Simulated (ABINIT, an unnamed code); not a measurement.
Two runs on Ca2Pb (Fm-3m).

It takes space group Fm-3m (No. 225, cubic). Conventional cell: a = 7.603 Å, b = 7.603 Å, c = 7.603 Å, α = 90.00°, β = 90.00°, γ = 90.00°. Nearest to Ca lie 4 Pb at 3.29 Å. Pb has 8 Ca at 3.29 Å nearest. Farther neighbours are not listed.

```xyz
3
Lattice="0.0000 3.8016 3.8016 3.8016 0.0000 3.8016 3.8016 3.8016 0.0000" Properties=species:S:1:pos:R:3 pbc="T T T"
Ca    5.7024    5.7024    5.7024
Ca    1.9008    1.9008    1.9008
Pb    0.0000    0.0000    0.0000
```

The cell and positions are those that the Materials Project relaxed with its own functionals (PBE, PBE+U or r2SCAN), kept fixed. Spin-orbit coupling is left out unless a run names it.

The first (ABINIT, G0W0 on LDA, norm-conserving files, 2×2×2 mesh, 89 bands, screening to 114.3 eV, Godby-Needs plasmon pole) moved the gap on the mesh from 0.67 eV to 1.21 eV.

Question: What gap does the second give (ABINIT, one-shot COHSEX on LDA, norm-conserving files, 2×2×2 mesh, 89 bands, screening to 114.3 eV, static)?

1.62 eV, that is +0.41 eV from the first. The static limit lacks the factor Z and usually overshoots.

The 2×2×2 mesh is coarse for this cell, which bears on the long-range parts of exchange and screening.

Where an edge is built on 6p states of lead, bismuth or thallium, scalar-relativistic gaps usually stand too wide, by a few tenths to over one eV.

Measured cost of this study's runs, whether or not they are used above (ABINIT, LDA, Ca2Pb, 3 atoms, cutoff 30 Ha), all on 1 thread of Arm Neoverse V1, shared host:

| run | k-mesh | bands | screening cutoff | frequencies | wall time |
| --- | --- | --- | --- | --- | --- |
| SCF | 6×6×6 | – | – | – | 1.8 min |
| states at fixed density | 2×2×2 | 213 | – | – | 2.9 min |
| screening | 2×2×2 | 89 | 4.2 Ha | plasmon pole | 22 s |
| G0W0 self-energy | 2×2×2 | 89 | 4.2 Ha | plasmon pole | 27 s |
| one-shot COHSEX self-energy | 2×2×2 | 89 | 4.2 Ha | – | 5.5 s |

Each time is that of one step. Some steps read the files of earlier runs, which need not all be listed here.

[Paths, hosts, dates, memory and timing lines, banners, echoed tables and standing remarks are left out of the program output.]

[Logs are printed without paths, hosts, clocks, repeated set-up lines and the standing remarks that a program may print on its own settings, such as how far it seeks lower states.]

[Runs of the session that timed out or met a known fault of the program may be left out.]

[Hosts, paths, dates, database ids (printed as entryN), source tags and the programs' standing remarks are cut or masked in the printed files.]

[G0W0 gaps are taken among the corrected bands and points alone; a level outside them can change the order at an edge.]

[Where the unnamed code stands beside ABINIT at settings called matched, ABINIT's density can come from a denser mesh and the files from another edition; pairs whose starting gaps differed by over 0.03 eV were left out, so agreement reads better than it is.]
